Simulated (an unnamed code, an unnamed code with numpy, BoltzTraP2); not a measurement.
# Carriers in MnO2, part 4 of 5

Wanted: the gap, valleys, effective masses and constant-relaxation-time transport of MnO2.

unnamed code; DFT LDA+U, scalar-relativistic, plane waves, PAW.

So far. Step 5 (Band mesh and path): No band crosses the Fermi level on this path. Step 8 (Curvature at the band edges): The refined gap is 1.694 eV, 81 meV under the value on the ground-state mesh, which misses an extremum.

### 9. Boltzmann transport at constant relaxation time

Boltzmann transport with one relaxation time: doping only moves the chemical potential, and τ drops out of the Seebeck and Hall coefficients.

This step: DFT LDA+U, scalar-relativistic, plane waves, PAW (unnamed code with numpy post-processing).

Numbers from this step:

| Quantity | Value |
| --- | --- |
| hole density-of-states mass at 300 K | 13.7 m_e, all valleys |
| electron density-of-states mass at 300 K | 1.83 m_e, all valleys; rough where light |
| gap used | 1.694 eV |

Rigid bands, constant relaxation time; rows that the mesh does not resolve are left out; y agrees with x. Transport, by row, the first 40 of 48 rows:

```csv
T (K),"doping (cm^-3, + holes)",mu - E_VBM (eV),S x (uV/K),S z (uV/K),sigma/tau x (1/(Ω m s)),sigma/tau z (1/(Ω m s)),kappa_e/tau x (W/(m K s)),kappa_e/tau z (W/(m K s)),S² sigma/tau x (W/(m K² s)),S² sigma/tau z (W/(m K² s)),"R_H, B along z (cm³/C)",Lorenz number (1e-8 V²/K²),conductivity mass (m_e),minority/majority carriers,mean S with tau ~ 1/DOS (uV/K)
300,-1.00e21,1.869,-58.3,-56.6,2.99e19,1.91e19,2.04e14,1.30e14,1.02e11,6.11e10,-0.00562,2.27,1.07,5.20e-32,-23.4
300,-3.00e20,1.772,-113.5,-111.7,1.02e19,6.64e18,6.37e13,4.12e13,1.31e11,8.28e10,-0.0188,2.09,0.941,7.20e-30,-71.7
300,-1.00e20,1.72,-186.6,-185.1,3.54e18,2.33e18,2.07e13,1.35e13,1.23e11,7.99e10,-0.0564,1.94,0.898,1.60e-28,-138.7
300,-3.00e19,1.679,-281.3,-280,1.08e18,7.13e17,6.09e12,3.96e12,8.55e10,5.59e10,-0.188,1.87,0.882,2.60e-27,-229.9
300,-1.00e19,1.648,-373.1,-372,3.62e17,2.39e17,2.01e12,1.31e12,5.04e10,3.31e10,-0.565,1.85,0.877,2.60e-26,-320.5
300,-3.00e18,1.616,-475.9,-474.7,1.09e17,7.19e16,6.02e11,3.92e11,2.47e10,1.62e10,-1.88,1.84,0.876,3.00e-25,-422.7
300,-1.00e18,1.587,-570.3,-569.1,3.63e16,2.40e16,2.01e11,1.30e11,1.18e10,7.77e9,-5.65,1.83,0.875,2.80e-24,-517
300,-1.00e17,1.527,-768.6,-767.4,3.63e15,2.40e15,2.01e10,1.30e10,2.15e9,1.41e9,-56.5,1.83,0.875,2.80e-22,-715.2
300,1.00e17,0.2443,987.6,977.9,1.03e15,1.60e14,3.77e9,6.05e8,1.00e9,1.53e8,6.46,1.23,3.82,2.80e-22,1014
300,1.00e18,0.1847,789.1,779.5,1.03e16,1.60e15,3.77e10,6.05e9,6.39e9,9.70e8,0.646,1.23,3.82,2.80e-24,816.1
300,3.00e18,0.1563,694.4,684.8,3.08e16,4.79e15,1.13e11,1.82e10,1.48e10,2.25e9,0.215,1.23,3.82,3.10e-25,721.4
300,1.00e19,0.1251,590.7,581.1,1.03e17,1.60e16,3.77e11,6.06e10,3.58e10,5.39e9,0.0645,1.23,3.82,2.80e-26,617.7
300,3.00e19,0.0965,495.9,486.4,3.08e17,4.78e16,1.13e12,1.82e11,7.57e10,1.13e10,0.0215,1.23,3.82,3.10e-27,523.1
300,1.00e20,0.0648,392,382.5,1.02e18,1.59e17,3.80e12,6.10e11,1.57e11,2.33e10,0.00638,1.24,3.83,2.70e-28,419.5
300,3.00e20,0.0345,296.7,287.5,3.07e18,4.73e17,1.16e13,1.86e12,2.70e11,3.91e10,0.00208,1.26,3.83,2.80e-29,325.2
300,1.00e21,-0.0036,190.7,182.7,1.02e19,1.53e18,4.09e13,6.64e12,3.70e11,5.11e10,5.81e-4,1.35,3.86,1.90e-30,222
600,-1.00e21,1.849,-110.5,-108.7,2.77e19,1.76e19,3.35e14,2.15e14,3.37e11,2.08e11,-0.00569,2.02,1.16,7.20e-16,-53.2
600,-3.00e20,1.741,-188.6,-186.3,9.27e18,5.99e18,1.05e14,6.72e13,3.30e11,2.08e11,-0.019,1.88,1.03,1.90e-14,-130.3
600,-1.00e20,1.668,-274.2,-271.7,3.20e18,2.08e18,3.50e13,2.25e13,2.41e11,1.53e11,-0.0571,1.82,0.997,2.40e-13,-214.4
600,-3.00e19,1.6,-374.4,-372,9.73e17,6.33e17,1.05e13,6.73e12,1.36e11,8.76e10,-0.19,1.79,0.983,3.00e-12,-314
600,-1.00e19,1.542,-468.1,-465.7,3.26e17,2.12e17,3.49e12,2.24e12,7.13e10,4.59e10,-0.571,1.78,0.979,2.80e-11,-407.4
600,-3.00e18,1.479,-571.5,-569.1,9.78e16,6.37e16,1.05e12,6.72e11,3.19e10,2.06e10,-1.9,1.78,0.978,3.10e-10,-510.7
600,-1.00e18,1.422,-666,-663.6,3.26e16,2.12e16,3.49e11,2.24e11,1.45e10,9.35e9,-5.71,1.78,0.978,2.80e-9,-605.2
600,-1.00e17,1.303,-864.4,-862,3.26e15,2.12e15,3.49e10,2.24e10,2.44e9,1.58e9,-57.1,1.78,0.978,2.80e-7,-803.6
600,1.00e17,0.5224,1026,1047,9.93e14,1.57e14,7.14e9,1.95e9,1.05e9,1.72e8,6.74,1.26,3.94,2.80e-7,1054
600,1.00e18,0.4033,827.8,848.8,9.93e15,1.57e15,7.13e10,1.94e10,6.81e9,1.13e9,0.674,1.26,3.94,2.80e-9,855.4
600,3.00e18,0.3465,733.1,754.2,2.98e16,4.70e15,2.14e11,5.84e10,1.60e10,2.67e9,0.225,1.26,3.94,3.10e-10,760.7
600,1.00e19,0.2842,629.3,650.4,9.93e16,1.57e16,7.14e11,1.95e11,3.93e10,6.63e9,0.0674,1.26,3.94,2.80e-11,656.9
600,3.00e19,0.2272,534.6,555.8,2.98e17,4.70e16,2.14e12,5.85e11,8.51e10,1.45e10,0.0225,1.26,3.95,3.10e-12,562.2
600,1.00e20,0.1641,430.6,452.2,9.93e17,1.57e17,7.18e12,1.96e12,1.84e11,3.20e10,0.00675,1.27,3.95,2.70e-13,458.2
600,3.00e20,0.1051,335.3,358,2.97e18,4.70e17,2.19e13,5.99e12,3.34e11,6.02e10,0.00226,1.29,3.95,2.90e-14,362.7
600,1.00e21,0.0345,229.4,256.4,9.86e18,1.57e18,7.66e13,2.12e13,5.19e11,1.03e11,6.88e-4,1.37,3.97,2.20e-15,255.8
900,-1.00e21,1.814,-153.6,-152,2.44e19,1.55e19,3.94e14,2.48e14,5.75e11,3.58e11,-0.00589,1.79,1.32,2.40e-10,-84.4
900,-3.00e20,1.688,-241.5,-239.4,8.10e18,5.19e18,1.25e14,7.95e13,4.73e11,2.98e11,-0.0196,1.72,1.19,4.00e-9,-173.6
900,-1.00e20,1.592,-330.9,-328.7,2.79e18,1.79e18,4.25e13,2.70e13,3.05e11,1.94e11,-0.0589,1.69,1.15,4.20e-8,-263.1
900,-3.00e19,1.495,-432.7,-430.5,8.46e17,5.44e17,1.28e13,8.13e12,1.58e11,1.01e11,-0.196,1.68,1.13,4.90e-7,-364.8
900,-1.00e19,1.408,-526.8,-524.6,2.83e17,1.82e17,4.27e12,2.71e12,7.85e10,5.01e10,-0.589,1.67,1.13,4.50e-6,-458.9
900,-3.00e18,1.315,-630.3,-628.1,8.49e16,5.47e16,1.29e12,8.16e11,3.37e10,2.16e10,-1.96,1.68,1.13,5.00e-5,-562.5
900,-1.00e18,1.229,-724.6,-722.6,2.83e16,1.82e16,4.47e11,2.76e11,1.49e10,9.52e9,-5.88,1.74,1.13,4.50e-4,-657
900,-1.00e17,1.054,-888.5,-908,3.00e15,1.91e15,2.32e11,6.56e10,2.37e9,1.57e9,-54.8,7.44,-,0.041,-846.2
```

Mean of the diagonal. Table of Seebeck coefficient by p-type doping:

```
p-type doping (cm^-3)  300 K (μV/K)  600 K (μV/K)  900 K (μV/K)
               1.0e17           984          1033           682
               1.0e18           786           835           866
               3.0e18           691           740           776
               1.0e19           588           636           673
               3.0e19           493           542           578
               1.0e20           389           438           474
               3.0e20           294           343           380
               1.0e21           188           238           276
```

The density of states has structure finer than the step of the table below, so its rows give means over 0.1 eV, whole bins alone (the curve runs from -1.5 to 3.18 eV). Peaks (eV: height): -1.42: 3.05, -0.78: 4.16, -0.02: 1.92, 2.30: 2.89, 2.84: 4.89.

The density of states by energy, zero at the valence-band maximum; means over each step:

energy (eV), density of states (states/eV/cell) and a bar:
```
     -1.4       3.02 ####################
     -1.3       2.77 ##################
     -1.2       2.70 ##################
     -1.1       2.43 ################
     -1.0       2.80 ##################
     -0.9       3.25 #####################
     -0.8       3.74 ########################
     -0.7       2.77 ##################
     -0.6       1.46 ##########
     -0.5       1.31 #########
     -0.4       1.20 ########
     -0.3       1.00 #######
     -0.2       0.82 #####
     -0.1       1.09 #######
      0.0       0.84 #####
      0.1       0.00 
      0.2       0.00 
      0.3       0.00 
      0.4       0.00 
      0.5       0.00 
      0.6       0.00 
      0.7       0.00 
      0.8       0.00 
      0.9       0.00 
      1.0       0.00 
      1.1       0.00 
      1.2       0.00 
      1.3       0.00 
      1.4       0.00 
      1.5       0.00 
      1.6       0.00 
      1.7       0.05 
      1.8       0.19 #
      1.9       0.34 ##
      2.0       0.56 ####
      2.1       0.88 ######
      2.2       1.76 ###########
      2.3       2.64 #################
      2.4       1.91 ############
      2.5       2.56 #################
      2.6       2.76 ##################
      2.7       3.03 ####################
      2.8       3.98 ##########################
      2.9       4.59 ##############################
      3.0       3.95 ##########################
      3.1       3.14 #####################
```

Settings: bands on 18×18×18 points, 3238 star functions (5 a point), sums on 120×120×120; no shift of the gap.

### 10. BoltzTraP2

A public code on the same bands checks the own sums.

This step: DFT LDA+U, scalar-relativistic, plane waves, PAW; rigid bands, constant relaxation time (BoltzTraP2 26.3.1).

Launch:

```bash
> btp2 -vv -n 2 interpolate -m 10 -e -0.1 -E 0.1 boltztrap.boltztrap
> btp2 -vv -n 2 integrate interpolation.bt2 200:900:200
```

Numbers of over 12 decimals in the logs are rounded to 6 here.

Output:

```text
[... loader messages cut ...]
INFO    │ successfully loaded a VASP calculation
INFO    │ Fermi energy: 0.325646
INFO    │ Number of independent second-order linear response tensors: 2
INFO    │ Nvalence (before BANDANA) = 27.0
INFO    │ BANDANA output
INFO    │ 11 0.167113 0.266520 True
INFO    │ 12 0.192383 0.269803 True
INFO    │ 13 0.229569 0.273795 True
INFO    │ 14 0.243351 0.294252 True
INFO    │ 15 0.357037 0.415270 True
INFO    │ 16 0.381952 0.415270 True
INFO    │ 32 0.167317 0.263372 True
INFO    │ 33 0.197896 0.263372 True
INFO    │ 34 0.217476 0.286259 True
INFO    │ 35 0.383937 0.410370 True
INFO    │ 36 0.383937 0.420176 True
INFO    │ 37 0.415638 0.440488 True
INFO    │ Nvalence (after BANDANA chops off low and high lying bands) = 7.0
INFO    │ there are 580 irreducible k points in the input
INFO    │ 5800 irreducible k points have been requested
INFO    │ 12 unique rotations
INFO    │ 69600 total k points in the sphere
INFO    │ 6052 irreducible k points have been generated
INFO    │ the interpolation took 1.2 s
INFO    │ about to save the results to <dir>
INFO    │ saving the results took 0.256 s
INFO    │ successfully loaded a BT2 calculation
INFO    │ Fermi energy: 0.325646
INFO    │ sucessfully loaded interpolation.bt2
INFO    │ rebuilding the bands took 1.26 s
INFO    │ computing the DOS took 0.86 s
INFO    │ smoothing the DOS took 0.000459 s
INFO    │ Temperatures: [200. 400. 600. 800.]
INFO    │ Fermi level from DFT: 0.325646
INFO    │ Refined Fermi level: 0.325588
INFO    │ Intrinsic chemical potential for each T: [0.3255877 0.3255877 0.3255877 0.3255877]
INFO    │ Chemical potentials: [0.18963834 0.18995487 0.19027139 0.19058792 0.19090445 0.19122098
INFO    │  ...
INFO    │ computing the FD moments took 0.16 s
INFO    │ trace output file: interpolation.trace
INFO    │ conductivity/seebeck output file: interpolation.condtens
INFO    │ Hall coefficient output file: interpolation.halltens
INFO    │ JSON output file: interpolation.btj
```

It took 5.8 s on 2 threads of AMD EPYC 9R45, shared host; peak memory 1.2 GiB; 7.9 s of CPU time.

(Continued in part 5 of 5.)

[Launcher and loader lines and one remark on files are left out of these logs.]

[Logs are printed without paths, hosts, clocks, repeated set-up lines and the standing remarks that a program may print on its own settings, such as how far it seeks lower states.]

[Hosts, paths, dates, database ids (printed as entryN), source tags and the programs' standing remarks are cut or masked in the printed files.]
